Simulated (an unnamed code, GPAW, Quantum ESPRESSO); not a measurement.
# Angle-resolved view of bilayer P

Wanted: the bands by layer, the work function or ionisation potential, and valence spectra of bilayer P.

Method: DFT, LDA, plane-wave PAW, default files, scalar-relativistic, in the first sound run; inputs show where later runs differ, in the unnamed code, Quantum ESPRESSO 7.5 and GPAW 26.7.0.

**1. The starting structure**

The structure is orthorhombic, space group Cmce (No. 64). Conventional cell: a = 3.316 Å, b = 10.484 Å, c = 4.379 Å, α = 90.00°, β = 90.00°, γ = 90.00°. P has 3 P at 2.22 to 2.24 Å nearest.

**2. The crystal that the slab is cut from**

The crystal itself, as given and without relaxation, is the reference for what the surface changes.

Input file input.yaml:

```yaml
crystal:
  lattice:
    - [1.6582, -5.242, 0.0]
    - [1.6582, 5.242, 0.0]
    - [0.0, 0.0, 4.3793]
  atoms:
    - { symbol: P, position: [0.39838, 0.60162, 0.41932] }
    - { symbol: P, position: [0.10162, 0.89838, 0.91932] }
    - { symbol: P, position: [0.60162, 0.39838, 0.58068] }
    - { symbol: P, position: [0.89838, 0.10162, 0.08068] }
kpoints:
  mp_grid: { grid: [8, 8, 6] }
scf:
  occupations: { method: fermi_dirac, width: 0.02 }
  n_extra_bands: 12
hamiltonian:
  xc: lda
  pseudopotentials: { kind: paw }
output:
  forces: true
  stress: true
  efg: { contact_densities: true }
  dos:
    projected: true
    de: 0.05
    e_range: [-30, 12]
    nscf_kmesh: { grid: [12, 12, 10] }
```

Run with:

```bash
> dft run input.yaml --threads 4 --pin off --max-ram 12288MiB --backend cpu --events-out ev --progress --plain --runs-dir out
```

Numbers of over 12 decimals in the logs are rounded to 6 here.

Log:

```text
scf.n_extra_bands = 12 over 10 filled bands (N_el = 20.0): the run solves 22 bands
Engine: dft, x86_64-unknown-linux-gnu
Pseudopotentials: kind: paw
Pseudopotential: P, paw, valence charge 5, recommended cutoff 420 eV (normal), P.paw
Functional definition: SPW92
  exchange = slater_x
  correlation = pw_c
Crystal: 4 atoms, lattice volume = 76.132 Å³
Basis set: ecut = 420 eV, 1491 PW (Γ)
Bands: 22, of which v1, the nominal top of the filled ones, is band 10 counted from 1 (9 counted from 0)
Symmetry: 8 space group operations
Space group: Cmce (ITA 64), of the structure as read, at distance tolerance 4.2e-5 Å
k-points: 84 of 384
Non-local potential: P, projectors of the file, l = 0: 2, l = 1: 2, l = 2: 2
PAW form: soft (Blöchl's): semilocal exchange-correlation on the pseudo side does not see the compensation charge
PAW frozen core: P, regenerated for the run's functional, and the local potential with it (the file was generated under x = pbe(κ = 0.804, μ = 0.219515), c = pbe(β = 0.066725))
PAW one-centre angular grid: P, 110 points (default); XC on 64 Gauss nodes
Initial density: superposition of atomic densities (neutral atoms: chi_scale 0, normalization atom), corrected by the library's trained network
Initial wavefunctions: pseudopotential atomic-orbital guess
Functional: x = slater, c = lda
SCF iter   1: F=—  HF=-2903.781972 eV  |F-HF|=—  |Δ(HF+E_count)|=         —  Δρ=4.72e-3  dr2=8.87e-3  ethr=1.77e-3  ⟨swp⟩=7.5  Hψ=12260  notcnv=0  defer=65
preconditioner: auto → Kerker (q_TF=auto, 2.183 Å⁻¹)  [metal: Δε(μ)=0.037 eV  Ē_g=12.182 eV  σ=0.020 eV  W_gap=0.42  n_scr=12 (ndim 8)  ℏωp=19.0 eV  f_vac=0.000  D(μ)=0.30/eV (n_scr^D=0)]
SCF iter   2: F=—  HF=-2903.780682 eV  |F-HF|=—  |Δ(HF+E_count)|=   1.29e-3  Δρ=2.77e-3  dr2=3.25e-3  ethr=4.44e-5  ⟨swp⟩=2.3  Hψ=3521  notcnv=0  defer=426
SCF iter   3: F=—  HF=-2903.780430 eV  |F-HF|=—  |Δ(HF+E_count)|=   2.51e-4  Δρ=3.44e-4  dr2=2.15e-4  ethr=1.62e-5  ⟨swp⟩=2.6  Hψ=2445  notcnv=0  defer=432
SCF iter   4: F=—  HF=-2903.780398 eV  |F-HF|=—  |Δ(HF+E_count)|=   3.23e-5  Δρ=1.81e-4  dr2=6.36e-5  ethr=1.08e-6  ⟨swp⟩=2.2  Hψ=1763  notcnv=0  defer=432
SCF iter   5: F=—  HF=-2903.780387 eV  |F-HF|=—  |Δ(HF+E_count)|=   1.07e-5  Δρ=3.83e-5  dr2=1.80e-6  ethr=3.18e-7  ⟨swp⟩=2.2  Hψ=1927  notcnv=0  defer=432
SCF iter   6: F=—  HF=-2903.780387 eV  |F-HF|=—  |Δ(HF+E_count)|=   5.34e-7  Δρ=1.34e-5  dr2=1.36e-7  ethr=9.00e-9  ⟨swp⟩=2.7  Hψ=2431  notcnv=0  defer=432
SCF iter   7: F=-2903.780387 eV  HF=-2903.780387 eV  |F-HF|=7.99e-10  |Δ(HF+E_count)|=   2.97e-8  Δρ=1.99e-6  dr2=4.14e-9  ethr=5.00e-10  ⟨swp⟩=11.0  Hψ=10719  notcnv=0
SCF 1 converged in 7 iterations: F = -2903.780387 eV  dr2 = 4.14e-9
  greatest PAW one-centre occupation: 0.807 electrons in one spin orbital (limit 2), on the P atom at site 3 (counted from 0), in its partial waves of l = 0
NSCF: frozen V_eff on 258 k-points
SCF converged after 7 iterations
Free energy (F): -2903.780387 eV
Harris-Foulkes:  -2903.780387 eV  (|F-HF|=7.99e-10)
Internal energy: -2903.780027 eV  (E = F + TS)
E sigma→0 (E₀):  -2903.780207 eV
Entropy (-TS):   -0.000360 eV (-0.090 meV/atom)
Fermi energy:    7.502793 eV
--- Per-component energies (eV) ---
  E_band       = 13.465149
  E_kinetic    = 281.108236
  E_local      = -282.588446  (includes V_loc(G=0)·N_el)
  E_nonlocal   = 140.927330
  E_hartree    = 74.888949
  E_xc         = -243.975002
  E_vxc        = -242.594310  (∫ρ·V_xc dr)
  E_paw        = -2160.107648  (= ΣΔE_a)
  E_vpaw       = -33.165547  (= ΣTr[D̂ρ^β])
  E_aug_tail   = 0.000013  (compensation charges beyond the density's cutoff)
  E_ewald      = -714.502864
  E_core_change = 0.469406  (= ΣΔE_core)
  E_smearing   = -0.000360  (= −TS)
  E_closure    = 0.000000  (closes the sum)
  Σ components = -2903.780387   (vs F -2903.780387, Δ=0.00e0)
--- Forces (eV/Å), atoms counted from 1 ---
  atom   1  P      0.00000000     0.01582878    -0.02025394
  atom   2  P      0.00000000    -0.01582878    -0.02025394
  atom   3  P      0.00000000    -0.01582878     0.02025394
  atom   4  P      0.00000000     0.01582878     0.02025394
  max |Σ_I F_I| component: 3.47e-18 eV/Å
--- Stress (GPa, compression-positive) ---
       -3.108106       0.000000       0.000000
        0.000000      -1.400399      -0.000000
        0.000000      -0.000000      -2.534811
  P = ⅓ Tr σ = -2.3478 GPa (-23.478 kbar)
--- PAW observables at the nuclei: V_zz in 10²¹ V/m², potentials from the cell's mean, atoms counted from 1 ---
  atom   1  P  V_zz =    -7.316457   η = 0.0394   by run symmetry: allowed
            electrostatic potential = -1493.266571 V   contact ρ = 15886.930550 e/Å³
  atom   2  P  V_zz =    -7.316457   η = 0.0394   by run symmetry: allowed
            electrostatic potential = -1493.266571 V   contact ρ = 15886.930550 e/Å³
  atom   3  P  V_zz =    -7.316457   η = 0.0394   by run symmetry: allowed
            electrostatic potential = -1493.266571 V   contact ρ = 15886.930550 e/Å³
  atom   4  P  V_zz =    -7.316457   η = 0.0394   by run symmetry: allowed
            electrostatic potential = -1493.266571 V   contact ρ = 15886.930550 e/Å³
--- Band table (eV; the first three rows and the last of 84) ---
  k-point 0: bands = [... 6 lower, 3.4178, 4.5828, 4.8990, 6.0869, 8.1429, 8.4897, 9.2584, 10.4250, ... 8 higher]
  k-point 1: bands = [... 6 lower, 3.5352, 4.8541, 5.1894, 5.6409, 8.4989, 9.0408, 9.2888, 10.1131, ... 8 higher]
  k-point 2: bands = [... 6 lower, 3.8587, 4.6642, 4.6971, 6.7876, 8.5175, 8.8810, 9.7722, 10.7617, ... 8 higher]
  k-point 83: bands = [... 6 lower, 4.8804, 4.8804, 5.8110, 5.8110, 8.7714, 8.7714, 9.9468, 9.9468, ... 8 higher]
```

Elapsed: 3.1 s, on 4 threads of Intel Xeon 6975P-C (Granite Rapids), shared host; peak memory 0.56 GiB; 11 s of CPU time.

Numbers from this step:

```
free energy                                    : -2903.7804 eV
energy at zero smearing                        : -2903.7802 eV
Fermi energy                                   : 7.503 eV
symmetry operations                            : 8
pressure                                       : -2.348 GPa
zero of energy                                 : Fermi level
share of occupied states in no projected shell : 0.016 of the occupied states in the window
DOS at the Fermi level                         : 0.0401 states/eV/cell
```

This run's widths, added to any smearing of the DOS itself: Gaussian 0.1 eV, Lorentzian 0.05 eV plus 0.08 an eV of depth. The intensity by binding energy, zero at the Fermi level; values in % of the maximum within 13 eV:

```
binding energy (eV)  21.2 eV  100 eV  1486.7 eV  2984.3 eV  5950 eV
               -1.0     1.45    1.61       1.83       1.56     1.40
               -0.5     1.96    2.13       2.34       1.97     1.76
                0.0     4.06    4.23       4.38       3.61     3.14
                0.5     12.4    12.4       11.7       9.25     7.77
                1.0     39.4    39.0       37.0       29.2     24.5
                1.5     81.7    81.3       78.1       62.0     52.4
                2.0     88.1    88.2       86.2       69.0     58.7
                2.5     79.2    77.7       71.8       55.8     46.3
                3.0     75.9    72.9       63.0       47.2     37.8
                3.5     96.0    92.3       80.2       60.3     48.4
                4.0     89.6    86.6       76.7       58.3     47.3
                4.5     76.8    75.6       70.4       54.9     45.7
                5.0     66.2    66.7       65.8       53.0     45.3
                5.5     85.8    84.2       77.5       60.2     49.9
                6.0     74.8    72.3       63.4       48.0     38.7
                6.5     52.2    51.7       48.4       37.9     31.7
                7.0     30.9    33.9       40.0       34.7     31.6
                7.5     20.2    25.8       38.8       36.4     35.0
                8.0     18.2    25.9       44.0       42.6     41.7
                8.5     19.0    28.9       52.5       51.6     51.0
                9.0     21.9    34.9       66.3       65.7     65.3
                9.5     27.8    46.4       91.3       91.1     91.0
               10.0     27.6    47.5       95.2       95.2     95.3
               10.5     19.8    36.3       73.3       73.6     73.7
               11.0     11.3    24.6       51.0       51.3     51.5
               11.5        -    20.3       43.6       44.2     44.6
               12.0        -    27.7       61.8       63.1     63.9
               12.5        -    37.7       86.0       88.1     89.3
               13.0        -    40.8       93.7       96.1     97.5
               13.5        -    37.9       87.0       89.1     90.4
               14.0        -    33.0       75.7       77.6     78.8
               14.5        -    28.8       66.6       68.4     69.4
               15.0        -    24.5       57.5       59.2     60.2
               15.5        -    18.3       43.8       45.2     46.0
               16.0        -    10.9       26.1       26.9     27.4
               16.5        -    6.32       14.8       15.2     15.5
               17.0        -    4.10       9.44       9.69     9.83
```

Recipe: projected DOS times atomic cross section and asymmetry factor (unpolarised light, 54.7° from the beam), occupied states only, Fermi edge at 20 K, a Lorentzian width of 0.05 eV growing by 0.08 eV per eV of binding energy, and a resolution of 0.1 eV. Curves are cut 10 eV under the photon energy, above any shell that the free atom's threshold puts out of reach, or at the lower edge of the window: 11.2 eV at 21.2 eV, 17.4 eV at 100 eV, 17.4 eV at 1486.7 eV, 17.4 eV at 2984.3 eV and 17.4 eV at 5950 eV. Matrix elements of the solid and inelastic losses aren't modelled, nor non-dipole terms, which matter above 3 keV.

How the area divides among the shells (%):

```
shell  21.2 eV  100 eV  1486.7 eV  2984.3 eV  5950 eV
 P 3s      5.2    32.0       69.7       81.1     89.1
 P 3p     94.8    68.0       30.3       18.9     10.9
```

Cross sections used, in Mb an electron:

```
shell  21.2 eV  100 eV  1486.7 eV  2984.3 eV  5950 eV
 P 3s    0.075   0.097     7.5e-4     1.4e-4   2.4e-5
 P 3p     0.40    0.10     1.6e-4     1.6e-5   1.5e-6
```

The DOS rests on a finite mesh, so a small value at the Fermi level is uncertain. At the Fermi level the DOS is 0.04 states/eV a cell, a small value.

**3. Relaxing the atoms**

System of this step: P. The cell holds 8 atoms: 8 P. Cell: a = 4.379 Å, b = 3.316 Å, c = 22.373 Å, α = 90.0°, β = 90.0°, γ = 90.0°. It derives from P. How the cell was made: sheets cut from a layered crystal; 2 sheets. Regions: L1, 2 atoms (2 P); L2, 2 atoms (2 P); L3, 2 atoms (2 P); rest, 2 atoms (2 P). Vacuum lies along c.

The cut or typed positions aren't at rest, and spectra shift with geometry, so the relaxation comes first. A dispersion term is on, which sets the spacing of the sheets. Its parameters are those fitted for PBE, a rough choice beside LDA, which binds strongly by itself.

Input file input.yaml:

```yaml
crystal:
  lattice:
    - [4.3793, 0.0, 0.0]
    - [0.0, 3.3164, 0.0]
    - [0.0, 0.0, 22.37276816]
  atoms:
    - { symbol: P, position: [0.41932, 0.5, 0.664771031] }
    - { symbol: P, position: [0.08068, 0.0, 0.664771031] }
    - { symbol: P, position: [0.91932, 0.0, 0.569531669] }
    - { symbol: P, position: [0.58068, 0.5, 0.569531669] }
    - { symbol: P, position: [0.41932, 0.0, 0.430468331] }
    - { symbol: P, position: [0.08068, 0.5, 0.430468331] }
    - { symbol: P, position: [0.91932, 0.5, 0.335228969] }
    - { symbol: P, position: [0.58068, 0.0, 0.335228969] }
kpoints:
  mp_grid: { grid: [6, 6, 1] }
scf:
  occupations: { method: fermi_dirac, width: 0.02 }
  n_extra_bands: 8
hamiltonian:
  xc: lda
  pseudopotentials: { kind: paw }
  dispersion: d3bj
output:
  forces: true
  write_potential: true
  volumetric_format: []
relax:
  f_tol: 0.03
  max_steps: 45
```

Log:

```text
Warning: the engine holds no damping parameters fitted to this dispersion correction and functional, so the run takes those fitted to pbe (hamiltonian.dispersion, under Limitations)
[...]
Crystal: 8 atoms, lattice volume = 324.931 Å³
Basis set: ecut = 420 eV, 6403 PW (Γ)
Bands: 28, of which v1, the nominal top of the filled ones, is band 20 counted from 1 (19 counted from 0)
Symmetry: 8 space group operations
[...]
k-points: 16 of 36
[...]
SCF iter   1: F=—  HF=-5809.679884 eV  |F-HF|=—  |Δ(HF+E_count)|=         —  Δρ=3.26e-3  dr2=8.69e-2  ethr=1.77e-3  ⟨swp⟩=10.4  Hψ=3165  notcnv=0
[...]
SCF iter   6: F=-5809.671949 eV  HF=-5809.671949 eV  |F-HF|=1.86e-7  |Δ(HF+E_count)|=   8.20e-6  Δρ=1.13e-5  dr2=1.47e-6  ethr=5.63e-8  ⟨swp⟩=12.9  Hψ=4051  notcnv=0
SCF 1 converged in 6 iterations: F = -5809.671949 eV  dr2 = 1.47e-6
[...]
relax step   1: F+E_penalty+E_count = -5809.67194912 eV  Δ(F+E_penalty+E_count) = +0.000e0 eV  max|allowed force component| = 2.301e-1 eV/Å  Δτ_max = 0.0000 Å  (6 SCF iters, dr2 threshold 2.25e-5 eV, accepted)
[...]
iter 1 solved again at ethr=6.29e-4 eV; its pass at ethr=3.10e-3 eV (dr2=2.52e-1 eV) is discarded
[...]
SCF iter   7: F=-5809.791846 eV  HF=-5809.791846 eV  |F-HF|=2.54e-8  |Δ(HF+E_count)|=   3.23e-8  Δρ=8.36e-6  dr2=1.84e-7  ethr=8.27e-9  ⟨swp⟩=12.8  Hψ=3958  notcnv=0
SCF 2 converged in 7 iterations: F = -5809.791846 eV  dr2 = 1.84e-7
  Residual-converged pass: ⟨swp⟩=1.1  Hψ=513  notcnv=0  max |occ|·‖R‖ = 7.0e-9 eV (tolerance 1.0e-8 eV)  dr2=1.84e-7  dr2_onsite=5.46e-10  max |Δocc| = 7.7e-12
[...]
relax step   2: F+E_penalty+E_count = -5809.79184553 eV  Δ(F+E_penalty+E_count) = -1.199e-1 eV  max|allowed force component| = 1.082e-1 eV/Å  Δτ_max = 0.1961 Å  (7 SCF iters, dr2 threshold 3.31e-6 eV, accepted)
SCF iter   1: F=—  HF=-5809.797908 eV  |F-HF|=—  |Δ(HF+E_count)|=         —  Δρ=3.37e-3  dr2=2.05e-2  ethr=5.34e-4  ⟨swp⟩=5.5  Hψ=1649  notcnv=0  defer=49
[...]
SCF iter   7: F=-5809.793611 eV  HF=-5809.793611 eV  |F-HF|=1.66e-9  |Δ(HF+E_count)|=   2.58e-8  Δρ=2.65e-6  dr2=2.12e-8  ethr=2.50e-10  ⟨swp⟩=10.0  Hψ=3742  notcnv=0
SCF 3 converged in 7 iterations: F = -5809.793611 eV  dr2 = 2.12e-8
relax step   3: F+E_penalty+E_count = -5809.79361128 eV  Δ(F+E_penalty+E_count) = -1.766e-3 eV  max|allowed force component| = 1.140e-1 eV/Å  Δτ_max = 0.0574 Å  (7 SCF iters, accepted)
[...]
relax step   4: F+E_penalty+E_count = -5809.79756220 eV  Δ(F+E_penalty+E_count) = -3.951e-3 eV  max|allowed force component| = 1.474e-2 eV/Å  Δτ_max = 0.0252 Å  (6 SCF iters, dr2 threshold 2.87e-6 eV, accepted)
[...]
SCF iter   3: F=-5809.797562 eV  HF=-5809.797562 eV  |F-HF|=1.93e-10  |Δ(HF+E_count)|=   3.03e-8  Δρ=5.03e-7  dr2=1.47e-9  ethr=2.50e-10  ⟨swp⟩=10.6  Hψ=3854  notcnv=0
SCF 5 converged in 3 iterations: F = -5809.797562 eV  dr2 = 1.47e-9
relax step   5: F+E_penalty+E_count = -5809.79756228 eV  Δ(F+E_penalty+E_count) = -7.292e-8 eV  max|allowed force component| = 1.474e-2 eV/Å  Δτ_max = 0.0000 Å  (3 SCF iters, accepted)
NSCF: frozen V_eff on 16 k-points
the band table was solved once a step of the walk had ended and its energy, with any forces and stress, was formed, with the checks that follow a solve (2950 applications of the Hamiltonian). They found nothing against the state; the energy, forces and stress were not computed again (output.eigenvalues in the input reference)
WARN: The output density's exchange-correlation potential varies sharply where the density is thin. Do not read a vacuum level from v_tot or v_xc, or from such a field of the output density. On a cell that repeats whose density bears no net charge and no dipole along the vacuum's axis use v_es (v_loc + v_h of the components); under efield.dipole_correction with no amplitude use v_es + v_field, which holds any externa [...]
SCF converged after 3 iterations
Free energy (F): -5809.797562 eV
[...]
Internal energy: -5809.796021 eV  (E = F + TS)
E sigma→0 (E₀):  -5809.796792 eV
Entropy (-TS):   -0.001541 eV (-0.193 meV/atom)
Fermi energy:    0.960111 eV
[...]
--- Forces (eV/Å), atoms counted from 1 ---
  atom   1  P      0.00382538    -0.00000000     0.01474469
  atom   2  P     -0.00382538    -0.00000000     0.01474469
  atom   3  P     -0.00093101     0.00000000    -0.01039278
  atom   4  P      0.00093101     0.00000000    -0.01039278
  atom   5  P     -0.00093101     0.00000000     0.01039278
  atom   6  P      0.00093101     0.00000000     0.01039278
  atom   7  P      0.00382538    -0.00000000    -0.01474469
  atom   8  P     -0.00382538    -0.00000000    -0.01474469
  max |Σ_I F_I| component: 1.39e-16 eV/Å
--- Band table (eV; the first three rows and the last of 16) ---
  k-point 0: bands = [... 16 lower, -1.2415, -1.1297, -0.1967, 1.1661, 1.4213, 1.4934, 1.9714, 1.9755, ... 4 higher]
  k-point 1: bands = [... 16 lower, -1.5388, -0.9451, -0.0794, 0.7296, 1.6695, 1.8060, 2.6083, 2.6403, ... 4 higher]
  k-point 2: bands = [... 16 lower, -1.5960, -1.1290, -0.7179, -0.6039, 0.9601, 1.3580, 2.3749, 2.5682, ... 4 higher]
  k-point 15: bands = [... 16 lower, -0.9915, -0.9915, -0.9915, -0.9915, 3.0274, 3.0274, 3.0274, 3.0274, ... 4 higher]
--- Relaxed structure (5 steps of the walk, 5 accepted, 0 SCFs on fresh bases) ---
  F+E_penalty+E_count = -5809.79756228 eV   max|allowed force component| = 1.474e-2 eV/Å
  atoms:
    - { symbol: P, position: [0.417942, 0.5, 0.654129] }
    - { symbol: P, position: [0.082058, 0, 0.654129] }
    - { symbol: P, position: [0.919264, 0, 0.559947] }
    - { symbol: P, position: [0.580736, 0.5, 0.559947] }
    - { symbol: P, position: [0.419264, 0, 0.440053] }
    - { symbol: P, position: [0.080736, 0.5, 0.440053] }
    - { symbol: P, position: [0.917942, 0.5, 0.345871] }
    - { symbol: P, position: [0.582058, 0, 0.345871] }
```

It took 7.3 s on 4 threads; peak memory 0.75 GiB; 26 s of CPU time.

The steps of the relaxation:

```
step  energy less that of the first step (eV)  largest force component (eV/Å)
   1                                   0.0000                          0.2301
   2                                  -0.1199                          0.1082
   3                                  -0.1217                          0.1140
   4                                  -0.1256                          0.0147
   5                                  -0.1256                          0.0147
```

Forces are held to the 8 operations that the run works with; a distortion that breaks them can't arise in this run.

The atoms that moved most (Å):

```
atom      dx     dy      dz  length
  P2   0.006  0.000  -0.238   0.238
  P1  -0.006  0.000  -0.238   0.238
  P7  -0.006  0.000   0.238   0.238
  P8   0.006  0.000   0.238   0.238
  P6   0.000  0.000   0.214   0.214
  P5   0.000  0.000   0.214   0.214
  P4   0.000  0.000  -0.214   0.214
  P3   0.000  0.000  -0.214   0.214
```

This step gave:

* free energy: -5809.7976 eV
* energy at zero smearing: -5809.7968 eV
* smearing term TS: 0.001541 eV
* Fermi energy: 0.9601 eV
* work function, upper face: 4.727 eV
* work function, lower face: 4.727 eV

The relaxation ends 16 meV an atom lower, with a largest force component of 0.015 eV/Å.

(Continued in part 2 of 9.)

[Logs are printed without paths, hosts, clocks, repeated set-up lines and the standing remarks that a program may print on its own settings, such as how far it seeks lower states.]

[Hosts, paths, dates, database ids (printed as entryN), source tags and the programs' standing remarks are cut or masked in the printed files.]

[Maps of the electrostatic potential energy from the unnamed code leave out the sawtooth potential of an applied field or a dipole correction, so their vacuum need not be flat; work functions include it.]
